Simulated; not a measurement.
# Angle-resolved view of the (110) face of hcp Mg (20-atom slab), part 4 of 4

Aim: the bands that angle-resolved photoemission would see on the (110) face of hcp Mg (20-atom slab), and the vacuum level.

DFT, PBEsol, plane-wave PAW, default files, scalar-relativistic.

So far. Step 2 (The crystal that the slab is cut from): At the Fermi level the DOS is 0.78 states/eV a cell. Step 4 (Layer-resolved bands, DOS and potential): The largest force component on a free atom is 0.032 eV/Å, a little over the usual target of 0.03 eV/Å. At the Fermi level the DOS is 9.93 states/eV a cell.

## Step 5: Before relaxation

The unrelaxed cell shows how much of the result comes from relaxation.

input.yaml reads:

```yaml
crystal:
  lattice:
    - [5.2103, 0.0, 0.0]
    - [0.0, 5.5586706568, 0.0]
    - [0.0, 0.0, 30.4418500001]
  atoms:
    - { symbol: Mg, position: [0.75, 0.333333333, 0.737203882] }
    - { symbol: Mg, position: [0.25, 0.666666667, 0.737203882] }
    - { symbol: Mg, position: [0.75, 0.833333333, 0.684491908] }
    - { symbol: Mg, position: [0.25, 0.166666667, 0.684491908] }
    - { symbol: Mg, position: [0.75, 0.333333333, 0.631779935] }
    - { symbol: Mg, position: [0.25, 0.666666667, 0.631779935] }
    - { symbol: Mg, position: [0.75, 0.833333333, 0.579067961] }
    - { symbol: Mg, position: [0.25, 0.166666667, 0.579067961] }
    - { symbol: Mg, position: [0.75, 0.333333333, 0.526355987] }
    - { symbol: Mg, position: [0.25, 0.666666667, 0.526355987] }
    - { symbol: Mg, position: [0.75, 0.833333333, 0.473644013] }
    - { symbol: Mg, position: [0.25, 0.166666667, 0.473644013] }
    - { symbol: Mg, position: [0.75, 0.333333333, 0.420932039] }
    - { symbol: Mg, position: [0.25, 0.666666667, 0.420932039] }
    - { symbol: Mg, position: [0.75, 0.833333333, 0.368220065] }
    - { symbol: Mg, position: [0.25, 0.166666667, 0.368220065] }
    - { symbol: Mg, position: [0.75, 0.333333333, 0.315508092] }
    - { symbol: Mg, position: [0.25, 0.666666667, 0.315508092] }
    - { symbol: Mg, position: [0.75, 0.833333333, 0.262796118] }
    - { symbol: Mg, position: [0.25, 0.166666667, 0.262796118] }
kpoints:
  mp_grid: { grid: [8, 8, 1] }
scf:
  occupations: { method: fermi_dirac, width: 0.05 }
  n_extra_bands: 27
hamiltonian:
  xc: pbesol
  pseudopotentials: { kind: paw }
output:
  forces: true
  write_potential: true
  volumetric_format: []
  efg: { contact_densities: true }
  dos:
    projected:
      site_lists:
        layer_1: [0, 1]
        layer_2: [2, 3]
        layer_3: [5, 4]
        middle: [8, 9, 10, 11]
        other_layers: [6, 7, 12, 13, 14, 15, 16, 17, 18, 19]
    de: 0.05
    e_range: [-30, 12]
    method: { smearing: { sigma: 0.15, scheme: gaussian } }
  eigenstates:
    kpoints:
      - [0.5, 0.0, 0.0]
      - [0.45, 0.0, 0.0]
      - [0.4, 0.0, 0.0]
      - [0.35, 0.0, 0.0]
      - [0.3, 0.0, 0.0]
      - [0.25, 0.0, 0.0]
      # [... 28 more points ...]
      - [0.5, 0.125, 0.0]
      - [0.5, 0.0625, 0.0]
    e_range: [-8.0, 4.0]
    unfold:
      supercell_matrix: [[1, 0, 0], [0, 1, 0], [0, 0, 1]]
      layers:
        axis: 3
        edges: [0.131398, 0.341864, 0.420931, 0.579069, 0.658134, 0.8686]
```

Run with:

```
dft run input.yaml --threads 4 --pin off --max-ram 12288MiB --backend cpu --events-out ev --progress --plain --runs-dir out
```

Numbers of over 12 decimals in the logs are rounded to 6 here.

What it wrote:

```text
[...]
Crystal: 20 atoms, lattice volume = 881.667 Å³
Basis set: ecut = 420 eV, 17283 PW (Γ), exchange–correlation on 72×80×432 points (8 copies of the dense FFT grid, shifted against one another)
Bands: 127, of which v1, the nominal top of the filled ones, is band 100 counted from 1 (99 counted from 0)
Symmetry: 8 space group operations
[...]
k-points: 25 of 64
[...]
SCF iter   1: F=—  HF=-38238.047142 eV  |F-HF|=—  |Δ(HF+E_count)|=         —  Δρ=1.47e-3  dr2=3.68e-2  ethr=1.77e-3  ⟨swp⟩=12.3  Hψ=16309  notcnv=0  defer=177
[...]
SCF iter   6: F=-38238.043103 eV  HF=-38238.043103 eV  |F-HF|=1.32e-9  |Δ(HF+E_count)|=   1.95e-7  Δρ=7.53e-7  dr2=1.65e-8  ethr=5.00e-11  ⟨swp⟩=24.0  Hψ=24272  notcnv=0
SCF 1 converged in 6 iterations: F = -38238.043103 eV  dr2 = 1.65e-8
[...]
SCF converged after 6 iterations
Free energy (F): -38238.043103 eV
[...]
Internal energy: -38237.967727 eV  (E = F + TS)
E sigma→0 (E₀):  -38238.005415 eV
Entropy (-TS):   -0.075376 eV (-3.769 meV/atom)
Fermi energy:    1.334426 eV
[...]
--- Forces (eV/Å), atoms counted from 1 ---
  atom   1  Mg    -0.00000000     0.02958893    -0.17113368
  atom   2  Mg    -0.00000000    -0.02958893    -0.17113368
  atom   3  Mg     0.00000000     0.03467695     0.10948402
  atom   4  Mg     0.00000000    -0.03467695     0.10948402
  atom   5  Mg     0.00000000     0.00667090     0.00261166
  atom   6  Mg     0.00000000    -0.00667090     0.00261166
  atom   7  Mg     0.00000000     0.01889652    -0.01042245
  atom   8  Mg     0.00000000    -0.01889652    -0.01042245
  atom   9  Mg     0.00000000     0.01329339     0.00772611
  atom  10  Mg     0.00000000    -0.01329339     0.00772611
  atom  11  Mg     0.00000000     0.01329339    -0.00772611
  atom  12  Mg     0.00000000    -0.01329339    -0.00772611
  atom  13  Mg     0.00000000     0.01889652     0.01042245
  atom  14  Mg     0.00000000    -0.01889652     0.01042245
  atom  15  Mg     0.00000000     0.00667090    -0.00261166
  atom  16  Mg     0.00000000    -0.00667090    -0.00261166
  atom  17  Mg     0.00000000     0.03467695    -0.10948402
  atom  18  Mg     0.00000000    -0.03467695    -0.10948402
  atom  19  Mg    -0.00000000     0.02958893     0.17113368
  atom  20  Mg    -0.00000000    -0.02958893     0.17113368
  max |Σ_I F_I| component: 5.55e-17 eV/Å
[...]
atom   1  Mg V_zz =    +1.457145   η = 0.0276   by run symmetry: allowed
            electrostatic potential = -1093.678121 V   contact ρ = 7767.947237 e/Å³
  atom   2  Mg V_zz =    +1.457145   η = 0.0276   by run symmetry: allowed
            electrostatic potential = -1093.678121 V   contact ρ = 7767.947237 e/Å³
  atom   3  Mg V_zz =    +0.480149   η = 0.2645   by run symmetry: allowed
            electrostatic potential = -1094.102544 V   contact ρ = 7766.345615 e/Å³
  atom   4  Mg V_zz =    +0.480149   η = 0.2645   by run symmetry: allowed
            electrostatic potential = -1094.102544 V   contact ρ = 7766.345615 e/Å³
  atom   5  Mg V_zz =    -0.143809   η = 0.1198   by run symmetry: allowed
            electrostatic potential = -1094.125031 V   contact ρ = 7766.329214 e/Å³
  atom   6  Mg V_zz =    -0.143809   η = 0.1198   by run symmetry: allowed
            electrostatic potential = -1094.125031 V   contact ρ = 7766.329214 e/Å³
  atom   7  Mg V_zz =    -0.133762   η = 0.1885   by run symmetry: allowed
            electrostatic potential = -1094.108150 V   contact ρ = 7766.313063 e/Å³
  atom   8  Mg V_zz =    -0.133762   η = 0.1885   by run symmetry: allowed
            electrostatic potential = -1094.108150 V   contact ρ = 7766.313063 e/Å³
  atom   9  Mg V_zz =    +0.088814   η = 0.5689   by run symmetry: allowed
            electrostatic potential = -1094.130573 V   contact ρ = 7766.242336 e/Å³
  atom  10  Mg V_zz =    +0.088814   η = 0.5689   by run symmetry: allowed
            electrostatic potential = -1094.130573 V   contact ρ = 7766.242336 e/Å³
  atom  11  Mg V_zz =    +0.088814   η = 0.5689   by run symmetry: allowed
            electrostatic potential = -1094.130573 V   contact ρ = 7766.242336 e/Å³
  atom  12  Mg V_zz =    +0.088814   η = 0.5689   by run symmetry: allowed
            electrostatic potential = -1094.130573 V   contact ρ = 7766.242336 e/Å³
  atom  13  Mg V_zz =    -0.133762   η = 0.1885   by run symmetry: allowed
            electrostatic potential = -1094.108150 V   contact ρ = 7766.313063 e/Å³
  atom  14  Mg V_zz =    -0.133762   η = 0.1885   by run symmetry: allowed
            electrostatic potential = -1094.108150 V   contact ρ = 7766.313063 e/Å³
  atom  15  Mg V_zz =    -0.143809   η = 0.1198   by run symmetry: allowed
            electrostatic potential = -1094.125031 V   contact ρ = 7766.329214 e/Å³
  atom  16  Mg V_zz =    -0.143809   η = 0.1198   by run symmetry: allowed
            electrostatic potential = -1094.125031 V   contact ρ = 7766.329214 e/Å³
  atom  17  Mg V_zz =    +0.480149   η = 0.2645   by run symmetry: allowed
            electrostatic potential = -1094.102544 V   contact ρ = 7766.345615 e/Å³
  atom  18  Mg V_zz =    +0.480149   η = 0.2645   by run symmetry: allowed
            electrostatic potential = -1094.102544 V   contact ρ = 7766.345615 e/Å³
  atom  19  Mg V_zz =    +1.457145   η = 0.0276   by run symmetry: allowed
            electrostatic potential = -1093.678121 V   contact ρ = 7767.947237 e/Å³
  atom  20  Mg V_zz =    +1.457145   η = 0.0276   by run symmetry: allowed
            electrostatic potential = -1093.678121 V   contact ρ = 7767.947237 e/Å³
--- Band table (eV; the first three rows and the last of 25) ---
  k-point 0: bands = [... 96 lower, 0.5930, 0.6932, 0.9893, 1.1073, 1.1303, 1.3200, 1.4778, 1.7980, ... 23 higher]
  k-point 1: bands = [... 96 lower, 0.7626, 0.8719, 0.9594, 1.2575, 1.2844, 1.4983, 1.5467, 2.1186, ... 23 higher]
  k-point 2: bands = [... 96 lower, 0.9707, 1.2217, 1.4059, 1.5942, 1.7075, 1.7522, 2.0528, 2.1975, ... 23 higher]
  k-point 24: bands = [... 96 lower, -0.0054, -0.0054, -0.0054, -0.0054, 1.1510, 1.1510, 1.1510, 1.1510, ... 23 higher]
```

Elapsed: 2.8 min, on 4 threads of Intel Xeon at 2.50GHz (Skylake/Cascade Lake), shared host; peak memory 3.9 GiB; 11 min of CPU time.

Numbers from this step:

* free energy: -38238.0431 eV
* energy at zero smearing: -38238.0054 eV
* smearing term TS: 0.07538 eV
* Fermi energy: 1.334 eV
* share of occupied states in no projected shell: 0.2597 of the occupied states in the window
* DOS at the Fermi level: 9.701 states/eV/cell

A(k,E), total over k along the path and E. Zero: Fermi level.

Ten even steps from '0' (0.0 eV⁻¹) to '9' (11.3 eV⁻¹), each cell a mean:
```
1236546767975445564434245322125513511
5665465457666554553352674332123674365
3224856775566766545447443213532544533
3454476654225656654554511231001145453
5446678533443676456456354123432357445
6654544455334457664773201332223202756
4477553332344555677623253332023344454
9853223466545544478553312213532312379
5554444334465544432433132342013232335
4435545455775443112255544313532335564
0122244566532201111113433253134233310
2101223232121121110011465423533455222
1121112211123111112221124554244531111
2112222000001222110011223455555432222
1221211111111221112221112346763321111
2223210000000013212222222334443222222
3321001111111100232222334320002343333
3211111100000111124433220000000012233
0012111111111111210000000000000000000
0000111211112211000000000000000000000
0000000001110000000000000000000000000
0000000000000000000000000000000000000
```
Columns: k along the path (Å⁻¹) from 0 to 2.34 (not evenly spaced); rows upwards: E (eV) from -7.7 to 3.60.

Peaks of A(k,E) at the labelled points: for each region the eleven nearest the zero at most, each over 6 % of that point's highest, and the highest may be left out; weight and spread sum the levels within three half widths or 0.3 eV, so near peaks share levels. Peaks of the spectral function, the first 40 of 123 rows:

```
point  weight on  E (eV)  A (1/eV)  weight near the peak  rms spread of levels (eV)
    X      total   -1.38     7.209                     2                          0
    X      total      -1     7.783                     2                          0
    X      total   -0.64     8.446                     4                      0.151
    X      total   -0.26     12.94                     6                      0.102
    X      total   -0.12     11.28                     8                      0.168
    X      total    0.08     9.225                     4                      0.098
    X      total    0.68     8.948                     4                      0.087
    X      total    0.82     9.105                     4                      0.087
    X      total    1.18     8.128                     2                          0
    X      total     1.5     8.117                     4                      0.147
    X      total    1.78     7.685                     4                      0.147
    X        top   -1.38      1.63                 0.476                          0
    X        top      -1     0.684                 0.123                          0
    X        top   -0.64     1.514                 0.488                      0.125
    X        top   -0.24     2.528                 1.126                      0.088
    X        top    -0.1     2.645                 1.561                      0.148
    X        top    0.08     2.051                 0.966                      0.098
    X        top    0.68     2.341                 1.054                      0.087
    X        top    0.82     2.412                 1.054                      0.087
    X        top    1.18     2.615                 0.678                          0
    X        top    1.48     2.367                 1.275                      0.151
    X        top    1.78     1.746                  1.03                      0.146
    X     middle   -2.52     1.364                 0.405                          0
    X     middle   -1.38     2.144                 0.571                          0
    X     middle      -1     3.725                  1.06                          0
    X     middle   -0.64     1.657                 1.371                      0.116
    X     middle   -0.34     4.944                 2.246                      0.106
    X     middle    0.68     2.562                  1.16                      0.087
    X     middle    0.82     2.532                  1.16                      0.087
    X     middle    1.18     1.488                 0.322                          0
    X     middle     1.5     1.888                 0.894                      0.147
    X     middle    1.78     1.651                 0.894                      0.147
    X     middle    2.56      2.62                 1.102                      0.074
    Γ      total   -1.64     9.531                     4                      0.102
    Γ      total    -1.1     10.91                     4                      0.065
    Γ      total    -0.7     6.739                     2                       0.05
    Γ      total   -0.22     9.104                     4                      0.119
    Γ      total   -0.02     6.298                     4                      0.151
    Γ      total    0.12     5.561                     2                      0.079
    Γ      total    0.46      4.52                     1                          0
```

The DOS has structure finer than the step of the table below, so its rows give means over 0.5 eV, whole bins alone (the curve runs from -8.62 to 3.48 eV). Peaks (eV: height): total -0.82: 9.98, 0.17: 11.8, 3.38: 13.9; Mg 3s -4.22: 5.35, -3.52: 6.44, -3.02: 5.99, -2.52: 6.63, 0.07: 3.84; Mg 3p* 0.17: 8.07, 3.38: 13.0.

* holds the states left over by the projection beside any projected weight of its own. The DOS by E, zero at the Fermi level; means over each step; values in states/eV/cell:

```csv
E (eV),total,Mg 3s,Mg 3p*
-7.5,0,0,0
-7.0,0.158,0.158,1.7e-4
-6.5,1.47,1.47,0.00292
-6.0,2.53,2.52,0.0106
-5.5,3.62,3.59,0.0307
-5.0,4.08,4.02,0.0639
-4.5,4.95,4.81,0.134
-4.0,5.11,4.88,0.229
-3.5,6.40,5.95,0.454
-3.0,6.22,5.52,0.699
-2.5,7.58,6.32,1.27
-2.0,7.49,5.63,1.86
-1.5,8.06,5.06,3.00
-1.0,9.44,4.46,4.98
-0.5,8.45,3.19,5.26
0.0,10.1,3.56,6.49
0.5,9.52,3.05,6.48
1.0,10.8,2.42,8.37
1.5,10.9,2.05,8.87
2.0,11.3,1.74,9.54
2.5,12.3,1.43,10.9
3.0,12.6,1.24,11.4
```

Maxima picked by a test of local sharpness, so broad peaks and shoulders can be missing; peaks within 0.45 eV of a curve's cut are left out. Valence peaks, by row:

| photon energy (eV) | binding energy (eV) | height (% of the maximum within 13 eV) | main shell | its share (%) |
| --- | --- | --- | --- | --- |
| 21.2 | 2.4 | 100 | Mg 3s | 91.59 |
| 21.2 | 1.05 | 95.92 | Mg 3s | 71.01 |
| 100 | 0.95 | 100 | Mg 3s | 52.64 |
| 150 | 1 | 100 | Mg 3s | 59.35 |
| 1487 | 3.5 | 91.92 | Mg 3s | 99.32 |
| 1487 | 2.45 | 100 | Mg 3s | 98.29 |
| 5950 | 3.5 | 93.04 | Mg 3s | 99.83 |
| 5950 | 2.5 | 100 | Mg 3s | 99.58 |

The planar mean, electrostatic potential oscillates, so the rows of the table below give means over windows of 1.62 Å about each position, cut where the curve ends. Its maxima inside the range that stand out by 2 % of the span (Å: eV): 8.7: -1.94, 10.4: -1.83, 12.0: -1.89, 13.7: -1.90, 15.2: -1.85, 16.8: -1.90, 18.5: -1.89, 20.0: -1.83, 21.7: -1.94. Its minima: 8.0: -6.40, 9.6: -6.50, 11.3: -6.45, 12.8: -6.53, 14.4: -6.49, 16.1: -6.49, 17.6: -6.53, 19.2: -6.45, 20.9: -6.50, 22.4: -6.40.

From the Fermi level. Planar mean, electrostatic potential against z; means over each step:

```csv
z (Å),"planar mean, electrostatic potential (eV)"
0.81,3.47
2.43,3.47
4.05,3.46
5.67,3.25
7.29,-1.18
8.91,-4.13
10.53,-4.10
12.15,-4.14
13.77,-4.11
15.39,-4.12
17.01,-4.11
18.63,-4.14
20.25,-4.09
21.87,-4.08
23.49,0.668
25.11,3.36
26.73,3.47
28.35,3.47
29.97,3.47
```

Spectra as before, but with a recipe of its own (widths, and in some runs the light), which changes peak heights and what is resolved: Gaussian 0.45 eV, Lorentzian 0.1 eV plus 0.03 times the binding energy, unpolarised light, analyser at 54.7°, emission 30° from the normal, Fermi edge at 20 K; some photon energies differ too.

Levels are drawn here with a half width of 0.1 eV, so heights of A(k,E) don't compare between steps with other widths.

Side by side:

```csv
quantity,this run,base run,difference
"work function, upper face (eV)",3.4688,3.4693,-5.0e-4
"work function, lower face (eV)",3.4688,3.4693,-5.0e-4
DOS at the Fermi level (states/eV/cell),9.7012,9.9269,-0.226
```

## Step 6: Results

| Quantity | Value |
| --- | --- |
| work function | 3.47 eV |

The Fermi level of the (110) face of hcp Mg (20-atom slab) lies 3.47 eV below the vacuum. Only the strongest levels a point were stored, too few to count surface states. With the starting positions, the work function stays within 0.02 eV.

[Logs are printed without paths, hosts, clocks, repeated set-up lines and the standing remarks that a program may print on its own settings, such as how far it seeks lower states.]

[Hosts, paths, dates, database ids (printed as entryN), source tags and the programs' standing remarks are cut or masked in the printed files.]

[Maps of the electrostatic potential energy from the program leave out the sawtooth potential of an applied field or a dipole correction, so their vacuum need not be flat; work functions include it.]
